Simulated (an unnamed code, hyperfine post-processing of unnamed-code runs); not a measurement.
# From spin density to shift: 23Na in Na2CuH4C4O10 (Wheatleyite)

A spin-polarised calculation (DFT, PBEsol+U, plane-wave PAW, default files (PAW set soft_2), collinear spin, scalar-relativistic; the unnamed code) with all Cu moments parallel (S = 0.5 each) puts a spin density ρ↑ − ρ↓ of -0.002982 e/Å³, counted along the moments, at one Na nucleus (no Cu linked through a nearest anion). Take g = 2, spin-only moments and Θ = 0 K (a pure Curie law); γ/2π of 23Na is 11.2688 MHz/T.

**Task.** Find the contact field, the hyperfine constant and the contact shift at 340 K and 250 K, supposing that the crystal is a paramagnet with these local moments at both.

1. A spin density ρ_s carries a moment density μB ρ_s, and the contact field is B_c = (2μ₀/3) μB ρ_s. For 1 e/Å³ that is 7.769 T, so B_c = -0.02317 T.

2. With H = A S·I summed over the ions, A = γB_c/(2πS) = 11.2688 × −0.02317 / 0.5 = -0.522 MHz.

3. In a field B0 the paramagnet reaches only a fraction of saturation, M/M_sat = g μB (S + 1) B0 / [3 k_B (T − Θ)]. At 340 K this is 1.9756e-03 per tesla, or 1.86 % at 9.4 T.

4. The shift is that fraction of B_c over B0, so B0 drops out: δ = -0.02317 × 1.9756e-03 × 10⁶ = -46 ppm at 340 K.

5. At 250 K it scales by (340 − Θ)/(250 − Θ) = 1.360, to -62 ppm.

6. The sign says that the spin at the nucleus is opposite to the Cu moments, as where spin polarisation outweighs delocalisation. Over this level and the 2 others of the session's ladder with the same moment and an open gap (any hybrids aside), the field runs from -0.0245 to -0.0208 T. Orbital and pseudocontact parts are not included.

Run time: 16 s on 4 threads of AMD EPYC 9R45 (Zen 5), shared host (unnamed code, SCF and fields at the nuclei, PBEsol+U, spin-polarised, Na2CuH4C4O10, 21 atoms, k-mesh 7×4×3, cutoff 420 eV).

[Hosts, paths, dates, database ids (printed as entryN), source tags and the programs' standing remarks are cut or masked in the printed files.]
